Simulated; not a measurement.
## ThTeO: photoexcited carriers and the lattice

What does a dense electron–hole plasma do to the lattice of ThTeO?

Calculated with an electronic-structure code; DFT PBEsol, scalar-relativistic, plane waves, PAW.

**1. Starting point**

Symmetry: P4/nmm, No. 129, tetragonal system. The conventional cell has a = 4.128 Å, b = 4.128 Å, c = 7.558 Å, α = 90.00°, β = 90.00°, γ = 90.00°. Nearest to Th lie 4 O at 2.43 Å and 6 Te at 3.27 to 4.05 Å and 4 Th at 3.90 Å. Te has 6 Th at 3.27 to 4.05 Å and 4 Te at 3.56 Å nearest. O has 4 Th at 2.43 Å nearest. Farther neighbours and most contacts between anions are not listed.

**2. The cell as tabulated**

The cell keeps its given size, so that the results do not carry the functional's error in volume. The ions relax in it.

File input.yaml:

```yaml
crystal:
  lattice:
    - [4.128, 0.0, 0.0]
    - [0.0, 4.128, 0.0]
    - [0.0, 0.0, 7.558]
  atoms:
    - { symbol: Th, position: [0.5, 0.0, 0.17081] }
    - { symbol: Th, position: [0.0, 0.5, 0.82919] }
    - { symbol: Te, position: [0.5, 0.0, 0.6348] }
    - { symbol: Te, position: [0.0, 0.5, 0.3652] }
    - { symbol: O, position: [0.0, 0.0, 0.0] }
    - { symbol: O, position: [0.5, 0.5, 0.0] }
kpoints:
  mp_grid: { grid: [10, 10, 6] }
hamiltonian:
  xc: pbesol
scf:
  occupations: { method: gaussian, width: 0.01 }
output:
  forces: true
  stress: true
  eigenvalues: true
  populations: true
  write_density: true
  write_potential: true
  elf: true
  volumetric_format: npy
relax:
  adjacent_minimum: "off"
  f_tol: 0.001
  max_steps: 60
```

Run with:

```bash
$ dft run input.yaml --threads 4 --pin off --max-ram 9216MiB --backend cpu --events-out ev --progress --plain --runs-dir out
```

Numbers of over 12 decimals in the logs are rounded to 6 here.

Output:

```text
Warning: output.stress: scf.convergence.dr2_threshold = 1e-9 eV (the default of a walk held to its f_tol) is looser than the 6e-10 eV advised for a printed stress (1e-10 eV for each atom of the cell: 6). What an SCF threshold leaves in a stress goes as its square root, and in the free energy as the threshold itself, and one threshold admits the most on a small cell: [figures from the program's tests cut] Every solve  [...]
Th: projections on atomic orbitals take those of the free atom [Xe 4f14 5d10] 5f0 6s2 6p6 6d2 7s2, of charge +0.00 (hamiltonian.pseudopotentials.projection_atoms); the dataset's partial waves leave at most 9.8e-5 of an orbital's norm unspanned inside its sphere
Engine: dft, aarch64-unknown-linux-gnu
Pseudopotentials: kind: paw
Pseudopotential: Th, paw, valence charge 12, recommended cutoff 420 eV (normal), Th.paw
Pseudopotential: Te, paw, valence charge 16, recommended cutoff 420 eV (normal), Te.paw
Pseudopotential: O, paw, valence charge 6, recommended cutoff 420 eV (normal), O.paw
Functional definition: PBEsol
  exchange = pbesol_x
  correlation = pbesol_c
Crystal: 6 atoms, lattice volume = 128.791 Å³
Basis set: ecut = 420 eV, 2489 PW (Γ), exchange–correlation on 60×60×108 points (8 copies of the dense FFT grid, shifted against one another)
Bands: 41, of which v1, the nominal top of the filled ones, is band 34 counted from 1 (33 counted from 0)
Symmetry: 16 space group operations
Space group: P4/nmm (ITA 129), of the structure as read, at distance tolerance 5.1e-5 Å
k-points: 84 of 600
Non-local potential: Th, projectors of the file, l = 0: 3, l = 1: 2, l = 2: 2, l = 3: 3
Non-local potential: Te, projectors of the file, l = 0: 2, l = 1: 2, l = 2: 2, l = 3: 2
Non-local potential: O, projectors of the file, l = 0: 2, l = 1: 2, l = 2: 1
PAW form: soft (Blöchl's): semilocal exchange-correlation on the pseudo side does not see the compensation charge
PAW frozen core: Th, regenerated for the run's functional, and the local potential with it (the file was generated under x = pbe(κ = 0.804, μ = 0.219515), c = pbe(β = 0.066725))
PAW frozen core: Te, regenerated for the run's functional, and the local potential with it (the file was generated under x = pbe(κ = 0.804, μ = 0.219515), c = pbe(β = 0.066725))
PAW frozen core: O, regenerated for the run's functional, and the local potential with it (the file was generated under x = pbe(κ = 0.804, μ = 0.219515), c = pbe(β = 0.066725))
PAW one-centre angular grid: Th, 590 points (default); XC on 64 Gauss nodes
PAW one-centre angular grid: Te, 590 points (default); XC on 64 Gauss nodes
PAW one-centre angular grid: O, 110 points (default); XC on 64 Gauss nodes
Initial density: superposition of atomic densities (neutral atoms: chi_scale 0, normalization atom), corrected by the library's trained network
Initial wavefunctions: pseudopotential atomic-orbital guess
Functional: x = pbesol(κ = 0.804, μ = 0.123457), c = pbesol(β = 0.046)
SCF iter   1: F=—  HF=-41047.892519 eV  |F-HF|=—  |Δ(HF+E_count)|=         —  Δρ=1.17e-2  dr2=1.43e-1  ethr=1.77e-3  ⟨swp⟩=7.1  Hψ=15029  notcnv=0
preconditioner: auto → Resta (q_TF=auto, 2.453 Å⁻¹)  ε∞=4.7  [insulator: Δε(μ)=0.055 eV  Ē_g=11.350 eV  σ=0.010 eV  W_gap=1.00  n_scr=36 (ndim 8)  ℏωp=21.7 eV  f_vac=0.000  D(μ)=0.00/eV (n_scr^D=0)  ε∞_Penn≈4.7]
SCF iter   2: F=—  HF=-41047.869365 eV  |F-HF|=—  |Δ(HF+E_count)|=   2.32e-2  Δρ=4.76e-3  dr2=2.14e-2  ethr=2.10e-4  ⟨swp⟩=3.5  Hψ=6774  notcnv=0  defer=178
SCF iter   3: F=—  HF=-41047.866815 eV  |F-HF|=—  |Δ(HF+E_count)|=   2.55e-3  Δρ=2.01e-3  dr2=2.42e-3  ethr=3.15e-5  ⟨swp⟩=3.3  Hψ=5476  notcnv=0  defer=178
SCF iter   4: F=—  HF=-41047.867793 eV  |F-HF|=—  |Δ(HF+E_count)|=   9.78e-4  Δρ=3.09e-4  dr2=7.62e-5  ethr=3.56e-6  ⟨swp⟩=3.3  Hψ=5686  notcnv=0  defer=178
SCF iter   5: F=—  HF=-41047.867790 eV  |F-HF|=—  |Δ(HF+E_count)|=   3.43e-6  Δρ=4.92e-5  dr2=3.80e-6  ethr=1.12e-7  ⟨swp⟩=2.9  Hψ=6172  notcnv=0  defer=178
SCF iter   6: F=—  HF=-41047.867791 eV  |F-HF|=—  |Δ(HF+E_count)|=   8.68e-7  Δρ=1.46e-5  dr2=2.74e-7  ethr=5.59e-9  ⟨swp⟩=2.9  Hψ=5958  notcnv=0  defer=178
SCF iter   7: F=-41047.867791 eV  HF=-41047.867791 eV  |F-HF|=9.25e-9  |Δ(HF+E_count)|=   1.19e-7  Δρ=2.70e-6  dr2=1.51e-8  ethr=1.47e-10  ⟨swp⟩=18.2  Hψ=28294  notcnv=0
SCF 1 converged in 7 iterations: F = -41047.867791 eV  dr2 = 1.51e-8
  greatest PAW one-centre occupation: 0.998 electrons in one spin orbital (limit 2), on the Te atom at site 3 (counted from 0), in its partial waves of l = 2
relax step   1: F+E_penalty+E_count = -41047.86779063 eV  Δ(F+E_penalty+E_count) = +0.000e0 eV  max|allowed force component| = 4.517e-1 eV/Å  Δτ_max = 0.0000 Å  (7 SCF iters, dr2 threshold 1.00e-7 eV, accepted)
Initial density: handed on by an earlier stage of this run
Initial wavefunctions: those handed on with the density
iter 1 solved again at ethr=1.26e-4 eV; its pass at ethr=3.10e-3 eV (dr2=8.54e-2 eV) is discarded
SCF iter   1: F=—  HF=-41047.830233 eV  |F-HF|=—  |Δ(HF+E_count)|=         —  Δρ=6.86e-3  dr2=9.09e-2  ethr=1.26e-4  ⟨swp⟩=2.2  Hψ=13828  notcnv=0  defer=173
preconditioner: auto → Resta (q_TF=auto, 2.453 Å⁻¹)  ε∞=4.9  [insulator: Δε(μ)=0.125 eV  Ē_g=10.482 eV  σ=0.010 eV  W_gap=1.00  n_scr=36 (ndim 8)  ℏωp=20.8 eV  f_vac=0.000  D(μ)=0.00/eV (n_scr^D=0)  ε∞_Penn≈4.9]
SCF iter   2: F=—  HF=-41047.815483 eV  |F-HF|=—  |Δ(HF+E_count)|=   1.48e-2  Δρ=2.91e-3  dr2=7.89e-3  ethr=1.26e-4  ⟨swp⟩=3.2  Hψ=4952  notcnv=0  defer=173
SCF iter   3: F=—  HF=-41047.814159 eV  |F-HF|=—  |Δ(HF+E_count)|=   1.32e-3  Δρ=1.42e-3  dr2=1.80e-3  ethr=1.16e-5  ⟨swp⟩=3.9  Hψ=6343  notcnv=0  defer=196
SCF iter   4: F=—  HF=-41047.813904 eV  |F-HF|=—  |Δ(HF+E_count)|=   2.55e-4  Δρ=3.99e-4  dr2=1.38e-4  ethr=2.65e-6  ⟨swp⟩=2.2  Hψ=5108  notcnv=0  defer=196
SCF iter   5: F=-41047.813903 eV  HF=-41047.813903 eV  |F-HF|=3.11e-7  |Δ(HF+E_count)|=   9.18e-7  Δρ=7.78e-5  dr2=8.06e-6  ethr=1.88e-8  ⟨swp⟩=19.3  Hψ=36308  notcnv=0
SCF 2 converged in 5 iterations: F = -41047.813903 eV  dr2 = 8.06e-6
relax step   2: F+E_penalty+E_count = -41047.81390254 eV  Δ(F+E_penalty+E_count) = +5.389e-2 eV  max|allowed force component| = 1.059e0 eV/Å  Δτ_max = 0.0795 Å  (5 SCF iters, dr2 threshold 1.28e-5 eV, rejected (line search))
SCF iter   1: F=—  HF=-41047.885548 eV  |F-HF|=—  |Δ(HF+E_count)|=         —  Δρ=4.56e-3  dr2=3.63e-2  ethr=6.51e-4  ⟨swp⟩=6.4  Hψ=9328  notcnv=0  defer=169
preconditioner: auto → Resta (q_TF=auto, 2.453 Å⁻¹)  ε∞=4.6  [insulator: Δε(μ)=0.135 eV  Ē_g=11.464 eV  σ=0.010 eV  W_gap=1.00  n_scr=36 (ndim 8)  ℏωp=21.7 eV  f_vac=0.000  D(μ)=0.00/eV (n_scr^D=0)  ε∞_Penn≈4.6]
SCF iter   2: F=—  HF=-41047.879860 eV  |F-HF|=—  |Δ(HF+E_count)|=   5.69e-3  Δρ=1.97e-3  dr2=3.42e-3  ethr=5.33e-5  ⟨swp⟩=3.5  Hψ=5983  notcnv=0  defer=190
SCF iter   3: F=—  HF=-41047.879308 eV  |F-HF|=—  |Δ(HF+E_count)|=   5.51e-4  Δρ=1.00e-3  dr2=8.76e-4  ethr=5.03e-6  ⟨swp⟩=3.7  Hψ=6066  notcnv=0  defer=190
SCF iter   4: F=—  HF=-41047.879187 eV  |F-HF|=—  |Δ(HF+E_count)|=   1.22e-4  Δρ=2.66e-4  dr2=5.89e-5  ethr=1.29e-6  ⟨swp⟩=2.0  Hψ=4777  notcnv=0  defer=190
SCF iter   5: F=—  HF=-41047.879156 eV  |F-HF|=—  |Δ(HF+E_count)|=   3.10e-5  Δρ=4.83e-5  dr2=2.99e-6  ethr=8.67e-8  ⟨swp⟩=2.0  Hψ=4488  notcnv=0  defer=190
SCF iter   6: F=—  HF=-41047.879157 eV  |F-HF|=—  |Δ(HF+E_count)|=   7.62e-7  Δρ=1.16e-5  dr2=1.57e-7  ethr=4.40e-9  ⟨swp⟩=2.3  Hψ=5130  notcnv=0  defer=190
SCF iter   7: F=-41047.879157 eV  HF=-41047.879157 eV  |F-HF|=5.60e-10  |Δ(HF+E_count)|=   3.03e-8  Δρ=1.71e-6  dr2=3.85e-9  ethr=1.47e-10  ⟨swp⟩=19.1  Hψ=28772  notcnv=0
SCF 3 converged in 7 iterations: F = -41047.879157 eV  dr2 = 3.85e-9
relax step   3: F+E_penalty+E_count = -41047.87915658 eV  Δ(F+E_penalty+E_count) = -1.137e-2 eV  max|allowed force component| = 1.585e-2 eV/Å  Δτ_max = 0.0260 Å  (7 SCF iters, dr2 threshold 1.00e-7 eV, accepted)
[...]
relax step   4: F+E_penalty+E_count = -41047.87918029 eV  Δ(F+E_penalty+E_count) = -2.371e-5 eV  max|allowed force component| = 1.955e-3 eV/Å  Δτ_max = 0.0010 Å  (5 SCF iters, accepted)
SCF iter   1: F=—  HF=-41047.879213 eV  |F-HF|=—  |Δ(HF+E_count)|=         —  Δρ=9.76e-6  dr2=3.11e-7  ethr=2.03e-9  ⟨swp⟩=2.4  Hψ=7081  notcnv=0
SCF iter   2: F=—  HF=-41047.879181 eV  |F-HF|=—  |Δ(HF+E_count)|=   3.19e-5  Δρ=5.26e-6  dr2=6.03e-8  ethr=4.58e-10  ⟨swp⟩=2.1  Hψ=4762  notcnv=0
SCF iter   3: F=—  HF=-41047.879181 eV  |F-HF|=—  |Δ(HF+E_count)|=   1.17e-8  Δρ=3.81e-6  dr2=1.85e-8  ethr=8.87e-11  ⟨swp⟩=2.0  Hψ=5103  notcnv=0
SCF iter   4: F=-41047.879181 eV  HF=-41047.879181 eV  |F-HF|=1.82e-10  |Δ(HF+E_count)|=   3.41e-9  Δρ=7.81e-7  dr2=7.49e-10  ethr=1.47e-12  ⟨swp⟩=8.9  Hψ=23510  notcnv=0
SCF 5 converged in 4 iterations: F = -41047.879181 eV  dr2 = 7.49e-10
relax step   5: F+E_penalty+E_count = -41047.87918084 eV  Δ(F+E_penalty+E_count) = -5.550e-7 eV  max|allowed force component| = 3.906e-4 eV/Å  Δτ_max = 0.0002 Å  (4 SCF iters, accepted)
SCF converged after 4 iterations
Free energy (F): -41047.879181 eV
Harris-Foulkes:  -41047.879181 eV  (|F-HF|=1.82e-10)
Internal energy: -41047.879181 eV  (E = F + TS)
E sigma→0 (E₀):  -41047.879181 eV
Fermi energy:    13.873384 eV
--- Per-component energies (eV) ---
  E_band       = -367.947722
  E_kinetic    = 1168.075556
  E_local      = -3354.757959  (includes V_loc(G=0)·N_el)
  E_nonlocal   = -198.400807
  E_hartree    = 1851.558199
  E_xc         = -1169.080444
  E_vxc        = -756.974398  (∫ρ·V_xc dr)
  E_paw        = -33222.838395  (= ΣΔE_a)
  E_vpaw       = -929.011262  (= ΣTr[D̂ρ^β])
  E_aug_tail   = 0.004497  (compensation charges beyond the density's cutoff)
  E_ewald      = -6123.534690
  E_core_change = 1.094863  (= ΣΔE_core)
  E_smearing   = -0.000000  (= −TS)
  E_closure    = 0.000000  (closes the sum)
  Σ components = -41047.879181   (vs F -41047.879181, Δ=0.00e0)
--- Forces (eV/Å), atoms counted from 1 ---
  atom   1  Th     0.00000000     0.00000000    -0.00039064
  atom   2  Th     0.00000000     0.00000000     0.00039064
  atom   3  Te     0.00000000     0.00000000     0.00028476
  atom   4  Te     0.00000000     0.00000000    -0.00028476
  atom   5  O      0.00000000     0.00000000     0.00000000
  atom   6  O      0.00000000     0.00000000     0.00000000
  max |Σ_I F_I| component: 0.00e0 eV/Å
--- Stress (GPa, compression-positive) ---
       -2.264030       0.000000       0.000000
        0.000000      -2.264030       0.000000
        0.000000       0.000000      -1.662655
  P = ⅓ Tr σ = -2.0636 GPa (-20.636 kbar)
--- Band table (eV; the first three rows and the last of 84) ---
  k-point 0: bands = [... 30 lower, 11.6148, 13.1647, 13.8104, 13.8104, 13.9358, 14.9307, 15.1522, 15.2335, ... 3 higher]
  k-point 1: bands = [... 30 lower, 11.6729, 12.9497, 13.7073, 13.7073, 13.9958, 14.8684, 15.2267, 15.2338, ... 3 higher]
  k-point 2: bands = [... 30 lower, 11.8019, 12.4524, 13.4985, 13.4985, 14.1559, 14.7028, 15.2342, 15.4667, ... 3 higher]
  k-point 83: bands = [... 30 lower, 11.5946, 11.5946, 11.7932, 11.7932, 15.5280, 15.5280, 15.7316, 15.7316, ... 3 higher]
--- Relaxed structure (5 steps of the walk, 4 accepted, 0 SCFs on fresh bases) ---
  F+E_penalty+E_count = -41047.87918084 eV   max|allowed force component| = 3.906e-4 eV/Å
  atoms:
    - { symbol: Th, position: [0.5, 0, 0.167451] }
    - { symbol: Th, position: [0, 0.5, 0.832549] }
    - { symbol: Te, position: [0.5, 0, 0.634931] }
    - { symbol: Te, position: [0, 0.5, 0.365069] }
    - { symbol: O, position: [0, 0, 0] }
    - { symbol: O, position: [0.5, 0.5, 0] }
--- Löwdin populations: 6 sites ---
  site symbol       q [e]
     0     Th     11.3833
     1     Th     11.3833
     2     Te     16.0677
     3     Te     16.0677
     4      O      6.4685
     5      O      6.4685
  spilling = 0.002368 (of n_electrons = 68.000000)
```

The job ended after 35 s (4 threads of Arm Neoverse V2, shared host; peak memory 0.79 GiB).

Relaxation path:

```
step  energy less that of the first step (eV)  largest force component (eV/Å)
   1                                   0.0000                          0.4517
   2                                   0.0539                          1.0593
   3                                  -0.0114                          0.0159
   4                                  -0.0114                          0.0020
   5                                  -0.0114                          0.0004
```

Relaxation step 2 was tried and not accepted.

Forces are held to the 16 operations that the run works with; a distortion that breaks them can't arise in this run.

The atoms that moved most (Å):

```csv
atom,dx,dy,dz,length
Th1,0.000,0.000,-0.025,0.025
Th2,0.000,0.000,0.025,0.025
```

This step gave:

- free energy: -41047.8792 eV
- pressure: -2.064 GPa
- energy per atom: -6841.3132 eV
- volume per atom: 21.47 Å³/atom
- VBM k: 0, 0, 0
- CBM k: 0, 0, 0
- gap on the ground-state mesh: 0.1254 eV
- direct gap on the ground-state mesh: 0.1254 eV

Valence density in the ac plane at fractional y = 0.000, with atoms of Th and Te and O within 0.2 Å of it. It is the smooth field of the valence electrons, not physical close to the nuclei.

Ten steps, logarithmic in the rise over the least value, from '0' (0 e/Å³) to '9' (16 e/Å³), each cell a mean:
```
76421000001357
55310000001245
32100000000122
11000011100001
00011122111000
00112233322100
00123466542110
00124689863210
00124799863210
00124689853200
00013466532100
00012233321000
00001122110000
00000111100000
00000011000000
00000122110000
00012234321000
00013455442100
00124444443200
00124433454210
22224543454222
44324455543234
76422344432356
87531122212367
```
Columns run along a (4.1 Å), rows up along c (7.6 Å). Atoms in or near the plane, at fractional coordinates: Th at (0.50, 0.17), Te at (0.50, 0.63), O at (0.00, 0.00).

Electrostatic potential energy in the ac plane at fractional y = 0.000, with atoms of Th and Te and O within 0.2 Å of it. With pseudopotentials it is smooth inside the atoms' cores, unlike the true potential.

Ten even steps from '_' (-66 eV) to '@' (26 eV), each cell a mean:
```
--==##%%%%%%%%%%%%%%%%%%**==
++**%%%%%%%%%%%%%%%%%%%%##**
%%%%%%%%%%%%%%%%%%%%%%%%%%%%
%%%%%%%%%%%%%%%%%%%%%%%%%%%%
%%%%%%%%%%%%%%%%%%%%%%%%%%%%
%%%%%%%%%%##******##%%%%%%%%
%%%%%%%%##**##%%##**##%%%%%%
%%%%%%##**%%@@@@@@##**%%%%%%
%%%%%%##**@@@@@@@@%%**%%%%%%
@@%%%%%%**%%@@@@@@##**%%%%%%
@@@@%%%%##**##%%##**##%%%%@@
@@@@%%%%%%##****####%%%%%%@@
@@@@@@%%%%%%%%%%%%%%%%%%@@@@
@@@@%%%%%%%%%%%%%%%%%%%%@@@@
@@%%%%%%%%%%%%%%%%%%%%%%%%@@
%%%%%%%%%%%%######%%%%%%%%%%
%%%%%%%%##**++++**####%%%%%%
%%%%%%##**==::..::==**##%%%%
%%%%%%##==..______::++##%%%%
%%%%%%**--________..++##%%%%
%%%%%%##==________..++##%%%%
####%%##++--..__..--**##%%##
====##%%##**====++**##%%**==
::--**%%%%##########%%%%++--
```
Columns run along a (4.1 Å; values clipped at the 3rd and 97th percentile), rows up along c (7.6 Å). Atoms in or near the plane, at fractional coordinates: Th at (0.50, 0.17), Te at (0.50, 0.63), O at (0.00, 0.00).

ELF in the ac plane at fractional y = 0.000, with atoms of Th and Te and O within 0.2 Å of it. It is the smooth field of the valence electrons, not physical close to the nuclei.

Ten even steps from '0' (0.01) to '9' (0.84), each cell a mean:
```
68961000003798
99841000002589
76411122111257
22112455542112
01246776775311
12577655567731
23786532457863
24775300136863
13775200036762
12675300146741
01466543466620
00257776776410
00126899874200
00012466642100
11000122110001
11001234310011
11013689852011
11127999995201
00149832598300
11159600188401
54249810388324
98537987895369
89843799963599
47961256422796
```
Columns run along a (4.1 Å), rows up along c (7.6 Å). Atoms in or near the plane, at fractional coordinates: Th at (0.50, 0.17), Te at (0.50, 0.63), O at (0.00, 0.00).

**3. Ground state, excited electrons 0 e/cell**

A self-consistent run at this geometry gives its density, potential and energy.

File input.yaml:

```yaml
crystal:
  lattice:
    - [4.128, 0.0, 0.0]
    - [0.0, 4.128, 0.0]
    - [0.0, 0.0, 7.558]
  atoms:
    - { symbol: Th, position: [0.5, 0.0, 0.1674513186] }
    - { symbol: Th, position: [0.0, 0.5, 0.8325486814] }
    - { symbol: Te, position: [0.5, 0.0, 0.6349313001] }
    - { symbol: Te, position: [0.0, 0.5, 0.3650686999] }
    - { symbol: O, position: [0.0, 0.0, 0.0] }
    - { symbol: O, position: [0.5, 0.5, 0.0] }
kpoints:
  mp_grid: { grid: [8, 8, 4] }
hamiltonian:
  xc: pbesol
scf:
  occupations: { method: fermi_dirac, width: 0.026 }
  n_extra_bands: 12
output:
  forces: true
  stress: true
  eigenvalues: true
  populations: true
```

Output:

```text
[...]
Crystal: 6 atoms, lattice volume = 128.791 Å³
Basis set: ecut = 420 eV, 2489 PW (Γ), exchange–correlation on 60×60×108 points (8 copies of the dense FFT grid, shifted against one another)
Bands: 46, of which v1, the nominal top of the filled ones, is band 34 counted from 1 (33 counted from 0)
Symmetry: 16 space group operations
[...]
k-points: 45 of 256
[...]
SCF iter   1: F=—  HF=-41047.903289 eV  |F-HF|=—  |Δ(HF+E_count)|=         —  Δρ=1.15e-2  dr2=1.38e-1  ethr=1.77e-3  ⟨swp⟩=7.0  Hψ=8751  notcnv=0
[...]
SCF iter   7: F=-41047.878894 eV  HF=-41047.878894 eV  |F-HF|=1.26e-8  |Δ(HF+E_count)|=   1.42e-7  Δρ=2.74e-6  dr2=1.56e-8  ethr=1.47e-10  ⟨swp⟩=11.1  Hψ=9801  notcnv=0
SCF 1 converged in 7 iterations: F = -41047.878894 eV  dr2 = 1.56e-8
[...]
SCF converged after 7 iterations
Free energy (F): -41047.878894 eV
[...]
Internal energy: -41047.878728 eV  (E = F + TS)
E sigma→0 (E₀):  -41047.878811 eV
Entropy (-TS):   -0.000166 eV (-0.028 meV/atom)
Fermi energy:    13.882766 eV
[...]
--- Forces (eV/Å), atoms counted from 1 ---
  atom   1  Th     0.00000000     0.00000000     0.00030818
  atom   2  Th     0.00000000     0.00000000    -0.00030818
  atom   3  Te     0.00000000     0.00000000     0.00074017
  atom   4  Te     0.00000000     0.00000000    -0.00074017
  atom   5  O      0.00000000     0.00000000     0.00000000
  atom   6  O      0.00000000     0.00000000     0.00000000
  max |Σ_I F_I| component: 0.00e0 eV/Å
--- Stress (GPa, compression-positive) ---
       -2.264536       0.000000       0.000000
        0.000000      -2.264536       0.000000
        0.000000       0.000000      -1.666931
  P = ⅓ Tr σ = -2.0653 GPa (-20.653 kbar)
--- Band table (eV; the first three rows and the last of 45) ---
  k-point 0: bands = [... 30 lower, 11.6147, 13.1646, 13.8104, 13.8104, 13.9359, 14.9308, 15.1522, 15.2336, ... 8 higher]
  k-point 1: bands = [... 30 lower, 11.7348, 12.7176, 13.6039, 13.6039, 14.0665, 14.7953, 15.2341, 15.3340, ... 8 higher]
  k-point 2: bands = [... 30 lower, 11.8753, 12.0913, 13.3890, 13.3890, 14.3000, 14.5557, 15.2346, 15.6303, ... 8 higher]
  k-point 44: bands = [... 30 lower, 11.5945, 11.5945, 11.7932, 11.7932, 15.5281, 15.5281, 15.7317, 15.7317, ... 8 higher]
--- Löwdin populations: 6 sites ---
  site symbol       q [e]
     0     Th     11.3833
     1     Th     11.3833
     2     Te     16.0677
     3     Te     16.0677
     4      O      6.4685
     5      O      6.4685
  spilling = 0.002369 (of n_electrons = 68.000000)
```

It took 4.6 s on 4 threads; peak memory 0.67 GiB; 17 s of CPU time.

Numbers from this step:

| Property | Result |
| --- | --- |
| free energy | -41047.8789 eV |
| energy at zero smearing | -41047.8788 eV |
| energy per atom | -6841.3131 eV |
| gap on the ground-state mesh | 0.1255 eV |
| direct gap on the ground-state mesh | 0.1255 eV |

(Part 1 of 2 ends here.)

[Launcher and loader lines and one remark on files are left out of these logs.]

[Logs are printed without paths, hosts, clocks, repeated set-up lines and the standing remarks that a program may print on its own settings, such as how far it seeks lower states.]

[Hosts, paths, dates, database ids (printed as entryN), source tags and the programs' standing remarks are cut or masked in the printed files.]
